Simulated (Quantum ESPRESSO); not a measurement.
# ZnSe (Stilleite): phonons by level of theory, part 3 of 4

Wanted: the same phonon run on ZnSe (Stilleite) at several levels.

Quantum ESPRESSO 7.5; DFT LDA, scalar-relativistic, plane waves, GBRV ultrasoft pseudopotentials.

So far, final volume (Å³): step 3 (relaxation) 43.2; step 8 (PBE GBRV ultrasoft) 47.0.

## Step 9: Relaxation, PBE, GBRV ultrasoft

Level of this step: DFT PBE, scalar-relativistic, plane waves, GBRV ultrasoft pseudopotentials (Quantum ESPRESSO).

Contents of relax.in:

```
 &control
    calculation='vc-relax',
    prefix='x',
    outdir='./tmp',
    pseudo_dir='./pseudo',
    tprnfor=.true.,
    tstress=.true.,
    forc_conv_thr=2.0d-05,
    etot_conv_thr=1.0d-07,
    nstep=40,
 /
 &system
    ibrav=0,
    nat=2,
    ntyp=2,
    ecutwfc=54,
    ecutrho=324.0,
    occupations='fixed',
    nbnd=15,
 /
 &electrons
    conv_thr=1.0d-11,
    mixing_beta=0.7,
    electron_maxstep=100,
 /
 &ions
 /
 &cell
    press_conv_thr=0.2,
 /
ATOMIC_SPECIES
 Zn     65.3800  Zn.upf
 Se     78.9710  Se.upf
CELL_PARAMETERS angstrom
     0.000000000    2.864295553    2.864295553
     2.864295553    0.000000000    2.864295553
     2.864295553    2.864295553    0.000000000
ATOMIC_POSITIONS crystal
 Zn     0.000000000   0.000000000   0.000000000
 Se     0.250000000   0.250000000   0.250000000
K_POINTS automatic
 8 8 8 0 0 0
```

Launch:

```
$ OMP_NUM_THREADS=1 mpirun -n 4 pw.x -nk 4 -in relax.in > relax.out
```

The program printed:

```text
[banners, grids, parts of the stress and lines that vanish by symmetry left out]
[banner, memory and clock lines left out]
Program PWSCF v.7.5

[...]
kinetic-energy cutoff     =      54.0000  Ry
     charge density cutoff     =     324.0000  Ry
     scf convergence threshold =      1.0E-11
[...]
energy convergence thresh.=      1.0E-07
     force convergence thresh. =      2.0E-05
     press convergence thresh. =      2.0E-01
     Exchange-correlation= SLA  PW   PBE  PBE
                           (   1   4   3   4   0   0   0)
[...]
24 Sym. Ops. (no inversion) found
[...]
number of k points=    29
[...]
End of self-consistent calculation
[...]
highest occupied, lowest unoccupied level (ev):     5.9357    7.0919
!    total energy              =    -505.26142196 Ry
[...]
convergence has been achieved in  10 iterations
[...]
kinetic-energy cutoff     =      54.0000  Ry
     charge density cutoff     =     324.0000  Ry
     scf convergence threshold =      1.0E-13
[...]
press convergence thresh. =      2.0E-01
     Exchange-correlation= SLA  PW   PBE  PBE
                           (   1   4   3   4   0   0   0)
[...]
24 Sym. Ops. (no inversion) found
[...]
number of k points=    29
[...]
End of self-consistent calculation
[...]
highest occupied, lowest unoccupied level (ev):     5.9098    7.0582
!    total energy              =    -505.26142854 Ry
[...]
convergence has been achieved in  12 iterations
[...]
atom    1 type  1   force =     0.00000000    0.00000000    0.00000000
     atom    2 type  2   force =    -0.00000000    0.00000000   -0.00000000
     Total force =     0.000000     Total SCF correction =     0.000000
[...]
total   stress  (Ry/bohr**3)                   (kbar)     P=        0.04
[...]
XML data file, charge density, pseudopotentials, collected wavefunctions
```

It took 34 s on 4 MPI ranks of Intel Xeon at 2.70GHz, shared host.

Little changed from the start: no atom moved by 0.005 Å and no cell edge by 0.1 %.

Read from the output:

| Property | Result |
| --- | --- |
| volume per atom | 23.55 Å³ |
| pressure | 0.004 GPa |
| gap on the k-mesh | 1.148 eV |

The volume changes by +0.2 % from the cell with which this run began.

## Step 10: Self-consistent run for the response, PBE, GBRV ultrasoft

Contents of scf.in:

```
 &control
    calculation='scf',
    prefix='x',
    outdir='./tmp',
    pseudo_dir='./pseudo',
    tprnfor=.true.,
    tstress=.true.,
 /
 &system
    ibrav=0,
    nat=2,
    ntyp=2,
    ecutwfc=45.0,
    ecutrho=270.0,
    occupations='fixed',
    nbnd=15,
 /
 &electrons
    conv_thr=1.0d-12,
    mixing_beta=0.7,
    electron_maxstep=100,
 /
ATOMIC_SPECIES
 Zn     65.3800  Zn.upf
 Se     78.9710  Se.upf
CELL_PARAMETERS angstrom
     0.000000000    2.866222056    2.866222056
     2.866222056    0.000000000    2.866222056
     2.866222056    2.866222056    0.000000000
ATOMIC_POSITIONS crystal
 Zn     0.000000000   0.000000000   0.000000000
 Se     0.250000000   0.250000000   0.250000000
K_POINTS automatic
 8 8 8 0 0 0
```

Launch:

```
$ OMP_NUM_THREADS=1 mpirun -n 4 pw.x -nk 4 -in scf.in > scf.out
```

The program printed:

```text
[banners, grids, parts of the stress and lines that vanish by symmetry left out]
[banner, memory and clock lines left out]
Program PWSCF v.7.5

[...]
kinetic-energy cutoff     =      45.0000  Ry
     charge density cutoff     =     270.0000  Ry
     scf convergence threshold =      1.0E-12
[...]
Exchange-correlation= SLA  PW   PBE  PBE
                           (   1   4   3   4   0   0   0)
[...]
24 Sym. Ops. (no inversion) found
[...]
number of k points=    29
[...]
End of self-consistent calculation
[...]
highest occupied, lowest unoccupied level (ev):     5.9104    7.0580
!    total energy              =    -505.25991260 Ry
[...]
convergence has been achieved in  10 iterations
[...]
atom    1 type  1   force =     0.00000000    0.00000000   -0.00000000
     atom    2 type  2   force =    -0.00000000   -0.00000000    0.00000000
     Total force =     0.000000     Total SCF correction =     0.000000
[...]
total   stress  (Ry/bohr**3)                   (kbar)     P=       -1.48
[...]
XML data file, charge density, pseudopotentials, collected wavefunctions
```

It took 8.7 s on 4 MPI ranks; 34 s of CPU time.

This step gave:

```yaml
pressure: -0.148 GPa
```

## Step 11: Zone-centre response, PBE, GBRV ultrasoft

It starts from a fresh copy of the ground state of step 10.

Contents of ph.in:

```
phonons
 &inputph
    prefix='x',
    outdir='./tmp',
    fildyn='g.dyn',
    tr2_ph=1.0d-18,
    epsil=.true.,
 /
0.000000000000 0.000000000000 0.000000000000
```

Launch:

```
$ OMP_NUM_THREADS=1 mpirun -n 4 ph.x -nk 4 -in ph.in > ph.out
```

The program printed:

```text
[banners, grids, parts of the stress and lines that vanish by symmetry left out]
[banner, memory and clock lines left out]
Program PHONON v.7.5

[...]
Exchange-correlation= PBE
                           (   1   4   3   4   0   0   0)
[...]
kinetic-energy cut-off    =      45.0000  Ry
     charge density cut-off    =     270.0000  Ry
     convergence threshold     =      1.0E-18
[...]
Exchange-correlation= PBE
                           (   1   4   3   4   0   0   0)
[...]
q = (   0.0000000   0.0000000   0.0000000 )
     25 Sym.Ops. (with q -> -q+G )
     G cutoff =  401.2836  (  23589 G-vectors)     FFT grid: ( 45, 45, 45)
     G cutoff =  267.5224  (  12939 G-vectors)  smooth grid: ( 36, 36, 36)
     number of k points=    29
[...]
Mode symmetry, T_d (-43m)  point group:
[...]
Dielectric constant
[...]
End of electric fields calculation
          Dielectric constant in cartesian axis
[...]
Ey  (       -0.00000        2.11690       -0.00000 )
      Ez  (       -0.00000        0.00000        2.11690 )
           atom    2  Se    Mean Z*:       -2.16348
      Ex  (       -2.16348        0.00000        0.00000 )
      Ey  (        0.00000       -2.16348       -0.00000 )
      Ez  (        0.00000       -0.00000       -2.16348 )
          Effective charges Sum: Mean:       -0.04658
[...]
Effective charges (d Force / dE) in cartesian axis with asr applied:
           atom    1  Zn    Mean Z*:        2.14019
[...]
atom    2  Se    Mean Z*:       -2.14019
[...]
q = (    0.000000000   0.000000000   0.000000000 )
[...]
freq (    1) =       0.073185 [THz] =       2.441192 [cm-1]
     freq (    2) =       0.073185 [THz] =       2.441192 [cm-1]
     freq (    3) =       0.073185 [THz] =       2.441192 [cm-1]
     freq (    4) =       5.853795 [THz] =     195.261583 [cm-1]
     freq (    5) =       5.853795 [THz] =     195.261583 [cm-1]
     freq (    6) =       5.853795 [THz] =     195.261583 [cm-1]
[...]
Mode symmetry, T_d (-43m)  point group:
     freq (   1-   3) =          2.4  [cm-1]   --> T_2  G_15 P_4   I+R
     freq (   4-   6) =        195.3  [cm-1]   --> T_2  G_15 P_4   I+R
```

Run time: 3 min. Hardware: 4 MPI ranks; 12 min of CPU time.

Read from the output:

```
miss of the charge sum rule                                       : 0.04658 e
largest acoustic frequency at the zone centre before the sum rule : 2.44 cm⁻¹
highest optical zone-centre mode (no LO-TO term)                  : 195.3 cm⁻¹
lowest optical zone-centre mode                                   : 195.3 cm⁻¹
mean high-frequency dielectric constant                           : 8.249
largest Born charge in size (third of the trace)                  : 2.163 e
```

Born charge (rows field, columns displacement), before the sum rule (e), principal values of the symmetric part by kind of site:

| atom | atoms with these values | low | middle | high | mean |
| --- | --- | --- | --- | --- | --- |
| Zn1 | 1 | 2.12 | 2.12 | 2.12 | 2.12 |
| Se2 | 1 | -2.16 | -2.16 | -2.16 | -2.16 |

In full for Se2:

```
-2.16  0.00  0.00
 0.00 -2.16  0.00
 0.00  0.00 -2.16
```

The acoustic modes at Γ come out as far as 2.4 cm⁻¹ from zero, where they should vanish, a small numerical error; the Born charges miss their sum rule by 0.047 e, which is fair.

## Step 12: Modes with the sum rule, PBE, GBRV ultrasoft

Contents of dynmat.in:

```
 &input
    fildyn='g.dyn',
    asr='simple',
    fileig='dynmat.eig',
    lperm=.true.,
 /
```

Launch:

```
$ dynmat.x -in dynmat.in > dynmat.out
```

The program printed:

```text
[banners, grids, parts of the stress and lines that vanish by symmetry left out]
[banner, memory and clock lines left out]
Program DYNMAT v.7.5

     Reading Dynamical Matrix from file g.dyn
     ...Force constants read
     ...epsilon and Z* read
     A direction for q was not specified:TO-LO splitting will be absent

     Polarizability (A^3 units)
     multiply by 0.292723 for Clausius-Mossotti correction
        27.164653   -0.000000   -0.000000
        -0.000000   27.164653   -0.000000
[...]
IR activities are in (D/A)^2/amu units

# mode   [cm-1]    [THz]      IR
    1      0.00    0.0000    0.0000
    2      0.00    0.0000    0.0000
    3      0.00    0.0000    0.0000
    4    195.24    5.8532    2.9545
    5    195.24    5.8532    2.9545
    6    195.24    5.8532    2.9545

Electronic dielectric permittivity tensor (relative, adimensional)
[...]
... with zone-center polar mode contributions
[...]
0.000000   11.758758    0.000000
         0.000000    0.000000   11.758758
```

Wall time 0.7 s (1 thread).

Read from the output:

```yaml
highest_optical_zone_centre_mode_no_lo_to_term: 195.2 cm⁻¹
lowest_optical_zone_centre_mode: 195.2 cm⁻¹
mean_static_dielectric_constant: 11.76
```

Unit eigenvectors of the mass-weighted matrix after the sum rule; no LO-TO term. The modes at Γ (shares of kinetic energy by element, %):

```
mode  frequency (cm⁻¹)  symmetry  Zn %  Se %
   1               0.0  acoustic    45    55
   2               0.0  acoustic    45    55
   3               0.0  acoustic    45    55
   4             195.2        T2    55    45
   5             195.2        T2    55    45
   6             195.2        T2    55    45
```

With PBE and GBRV ultrasoft the highest optical mode lies at 195 cm⁻¹, -10.6 % from the first level, in a cell 9.0 % larger.

## Step 13: A frozen mode, PBE, GBRV ultrasoft

The atoms are moved along one mode, by 0.015 Å at most in any Cartesian component, and the restoring forces give its frequency without the response code: a check of the response kernel of this functional.

frozen.in, as its differences from scf.in of step 10:

```diff
@@ -6,3 +6,2 @@
     tprnfor=.true.,
-    tstress=.true.,
  /
@@ -18,3 +17,3 @@
  &electrons
-    conv_thr=1.0d-12,
+    conv_thr=1.0d-11,
     mixing_beta=0.7,
@@ -30,4 +29,4 @@
 ATOMIC_POSITIONS crystal
- Zn     0.000000000   0.000000000   0.000000000
- Se     0.250000000   0.250000000   0.250000000
+ Zn    -0.002616685   0.002616685   0.002616685
+ Se     0.252166498   0.247833502   0.247833502
 K_POINTS automatic
```

Launch:

```
$ OMP_NUM_THREADS=1 mpirun -n 4 pw.x -nk 4 -in frozen.in > frozen.out
```

The program printed:

```text
[banners, grids, parts of the stress and lines that vanish by symmetry left out]
[banner, memory and clock lines left out]
Program PWSCF v.7.5

     Message from routine setup:
     using ibrav=0 with symmetry is DISCOURAGED, use correct ibrav instead

     G-vector sticks info

     bravais-lattice index     =            0
     lattice parameter (alat)  =       7.6599  a.u.
     unit-cell volume          =     317.8016 (a.u.)^3
     number of atoms/cell      =            2
     number of atomic types    =            2
     number of electrons       =        26.00
     number of Kohn-Sham states=           15
     kinetic-energy cutoff     =      45.0000  Ry
     charge density cutoff     =     270.0000  Ry
     scf convergence threshold =      1.0E-11
     mixing beta               =       0.7000
     number of iterations used =            8  plain     mixing
     Exchange-correlation= SLA  PW   PBE  PBE
                           (   1   4   3   4   0   0   0)

     celldm(1)=   7.659911  celldm(2)=   0.000000  celldm(3)=   0.000000
     celldm(4)=   0.000000  celldm(5)=   0.000000  celldm(6)=   0.000000

     crystal axes: (cart. coord. in units of alat)
               a(1) = (   0.000000   0.707107   0.707107 )
               a(2) = (   0.707107   0.000000   0.707107 )
               a(3) = (   0.707107   0.707107   0.000000 )

     reciprocal axes: (cart. coord. in units 2 pi/alat)
               b(1) = ( -0.707107  0.707107  0.707107 )
               b(2) = (  0.707107 -0.707107  0.707107 )
               b(3) = (  0.707107  0.707107 -0.707107 )

     PseudoPot. # 1 for Zn read from file:
     ./pseudo/Zn.upf
     Pseudo is Ultrasoft, Zval = 20.0
     Using radial grid of  943 points,  6 beta functions with:
                l(1) =   0
                l(2) =   0
                l(3) =   1
                l(4) =   1
                l(5) =   2
                l(6) =   2
     Q(r) pseudized with  8 coefficients,  rinner =    1.100   1.100   1.100
                                                       1.100   1.100

     PseudoPot. # 2 for Se read from file:
     ./pseudo/Se.upf
     Pseudo is Ultrasoft + core correction, Zval =  6.0
     Using radial grid of  877 points,  6 beta functions with:
                l(1) =   0
                l(2) =   0
                l(3) =   1
                l(4) =   1
                l(5) =   2
                l(6) =   2
     Q(r) pseudized with  8 coefficients,  rinner =    1.300   1.300   1.300
                                                       1.300   1.300

     atomic species   valence    mass     pseudopotential
     Zn               20.00    65.38000     Zn( 1.00)
     Se                6.00    78.97100     Se( 1.00)

      4 Sym. Ops. (no inversion) found

   Cartesian axes

     site n.     atom                  positions (alat units)
         1        Zn     tau(   1) = (   0.0037006  -0.0000000   0.0000000  )
         2        Se     tau(   2) = (   0.3504895   0.3535534   0.3535534  )

     number of k points=    95
                       cart. coord. in units 2pi/alat
        k(    1) = (   0.0000000   0.0000000   0.0000000), wk =   0.0039062
        k(    2) = (   0.0883883   0.0883883  -0.0883883), wk =   0.0156250
        k(    3) = (   0.1767767   0.1767767  -0.1767767), wk =   0.0156250
        [... further k-points left out ...]

     Dense  grid:    23589 G-vectors     FFT dimensions: (  45,  45,  45)

     Smooth grid:    12939 G-vectors     FFT dimensions: (  36,  36,  36)

     Initial potential from superposition of free atoms

     starting charge      25.9998, renormalised to      26.0000
     Starting wfcs are   17 randomized atomic wfcs

     per-process dynamical memory:    39.6 Mb

     Self-consistent Calculation

     iteration #  1     ecut=    45.00 Ry     beta= 0.70
     Davidson diagonalization with overlap
     ethr =  1.00E-02,  avg # of iterations =  3.0

     Threshold (ethr) on eigenvalues was too large:
     Diagonalizing with lowered threshold

     Davidson diagonalization with overlap
     ethr =  2.87E-04,  avg # of iterations =  2.2

     total energy              =    -505.22918804 Ry
     estimated scf accuracy    <       0.07405035 Ry

     iteration #  2     ecut=    45.00 Ry     beta= 0.70
     Davidson diagonalization with overlap
     ethr =  2.85E-04,  avg # of iterations =  2.3

     total energy              =    -505.24595229 Ry
     estimated scf accuracy    <       0.06058868 Ry

     iteration #  3     ecut=    45.00 Ry     beta= 0.70
     Davidson diagonalization with overlap
     ethr =  2.33E-04,  avg # of iterations =  2.0

     total energy              =    -505.25939373 Ry
     estimated scf accuracy    <       0.00179425 Ry

     iteration #  4     ecut=    45.00 Ry     beta= 0.70
     Davidson diagonalization with overlap
     ethr =  6.90E-06,  avg # of iterations =  3.6

     total energy              =    -505.25975315 Ry
     estimated scf accuracy    <       0.00010569 Ry

     iteration #  5     ecut=    45.00 Ry     beta= 0.70
     Davidson diagonalization with overlap
     ethr =  4.07E-07,  avg # of iterations =  3.4

     total energy              =    -505.25976978 Ry
     estimated scf accuracy    <       0.00000170 Ry

     iteration #  6     ecut=    45.00 Ry     beta= 0.70
     Davidson diagonalization with overlap
     ethr =  6.53E-09,  avg # of iterations =  6.0

     total energy              =    -505.25977404 Ry
     estimated scf accuracy    <       0.00000006 Ry

     iteration #  7     ecut=    45.00 Ry     beta= 0.70
     Davidson diagonalization with overlap
     ethr =  2.29E-10,  avg # of iterations =  5.2

     total energy              =    -505.25977409 Ry
     estimated scf accuracy    <       0.00000002 Ry

     iteration #  8     ecut=    45.00 Ry     beta= 0.70
     Davidson diagonalization with overlap
     ethr =  8.33E-11,  avg # of iterations =  2.4

     total energy              =    -505.25977410 Ry
     estimated scf accuracy    <          1.9E-10 Ry

     iteration #  9     ecut=    45.00 Ry     beta= 0.70
     Davidson diagonalization with overlap
     ethr =  7.18E-13,  avg # of iterations =  7.6

     total energy              =    -505.25977410 Ry
     estimated scf accuracy    <          4.6E-11 Ry

     iteration # 10     ecut=    45.00 Ry     beta= 0.70
     Davidson diagonalization with overlap
     ethr =  1.77E-13,  avg # of iterations =  2.5

     End of self-consistent calculation

          k = 0.0000 0.0000 0.0000 (  1639 PWs)   bands (ev):

  -119.2408 -73.4091 -73.4087 -73.4083  -7.1437  -0.5310  -0.5167  -0.5024
    -0.1760  -0.1757   5.8780   5.9113   5.9402   7.0585  11.7086

          k = 0.0884 0.0884-0.0884 (  1606 PWs)   bands (ev):

  -119.2408 -73.4089 -73.4086 -73.4082  -7.0499  -0.5162  -0.5054  -0.4911
    -0.1770  -0.1764   4.6326   5.7351   5.7835   8.0488  11.6284

     [... levels at further k-points left out ...]

     highest occupied, lowest unoccupied level (ev):     5.9402    7.0585

!    total energy              =    -505.25977410 Ry
     estimated scf accuracy    <          1.1E-12 Ry

     The total energy is the sum of the following terms:
     one-electron contribution =    -474.03479392 Ry
     hartree contribution      =     242.99422476 Ry
     xc contribution           =     -71.92351539 Ry
     ewald contribution        =    -202.29568956 Ry

     convergence has been achieved in  10 iterations

     Forces acting on atoms (cartesian axes, Ry/au):

     atom    1 type  1   force =    -0.00534482    0.00000000   -0.00000000
     atom    2 type  2   force =     0.00534482   -0.00000000    0.00000000

     Total force =     0.007559     Total SCF correction =     0.000000

     XML data file, charge density, pseudopotentials, collected wavefunctions
```

The job ended after 27 s (4 MPI ranks; 1.8 min of CPU time).

Read from the output:

| Property | Result |
| --- | --- |
| gap on the k-mesh | 1.118 eV |
| frequency from the forces | 195.2 cm⁻¹ |
| frequency from linear response | 195.2 cm⁻¹ |

The forces give 195.2 cm⁻¹ against 195.2 cm⁻¹ from linear response after the sum rule.

## Step 14: The LO-TO splitting (0 0 1)

Contents of dynmat.in:

```
 &input
    fildyn='g.dyn',
    asr='simple',
    fileig='dynmat.eig',
    q(1)=0.0,
    q(2)=0.0,
    q(3)=1.0,
 /
```

Launch:

```
$ dynmat.x -in dynmat.in > dynmat.out
```

The program printed:

```text
[banner, memory and clock lines left out]
Program DYNMAT v.7.5

     Reading Dynamical Matrix from file g.dyn
     ...Force constants read
     ...epsilon and Z* read

     Polarizability (A^3 units)
     multiply by 0.292723 for Clausius-Mossotti correction
        27.164653   -0.000000   -0.000000
        -0.000000   27.164653   -0.000000
        -0.000000   -0.000000   27.164653

     IR activities are in (D/A)^2/amu units

# mode   [cm-1]    [THz]      IR
    1     -0.00   -0.0000    0.0000
    2     -0.00   -0.0000    0.0000
    3      0.00    0.0000    0.0000
    4    195.24    5.8532    2.9545
    5    195.24    5.8532    2.9545
    6    233.11    6.9885    2.9545
```

Wall time 0.74 s (1 thread).

Numbers from this step:

```yaml
highest_mode_moved_by_the_lo_to_term: 233.1 cm⁻¹
```

Zone-centre frequencies as printed; negative means imaginary. Modes:

| mode | frequency (cm⁻¹) |
| --- | --- |
| 1 | 0 |
| 2 | 0 |
| 3 | 0 |
| 4 | 195.2 |
| 5 | 195.2 |
| 6 | 233.1 |

The field moves one mode, from 195 to 233 cm⁻¹; the others stay.

(Continued in part 4 of 4.)

[Host names and launcher messages were left out of these logs when they were recorded.]

[Logs are printed without paths, hosts, clocks, repeated set-up lines and the standing remarks that a program may print on its own settings, such as how far it seeks lower states.]

[Hosts, paths, dates, database ids (printed as entryN), source tags and the programs' standing remarks are cut or masked in the printed files.]
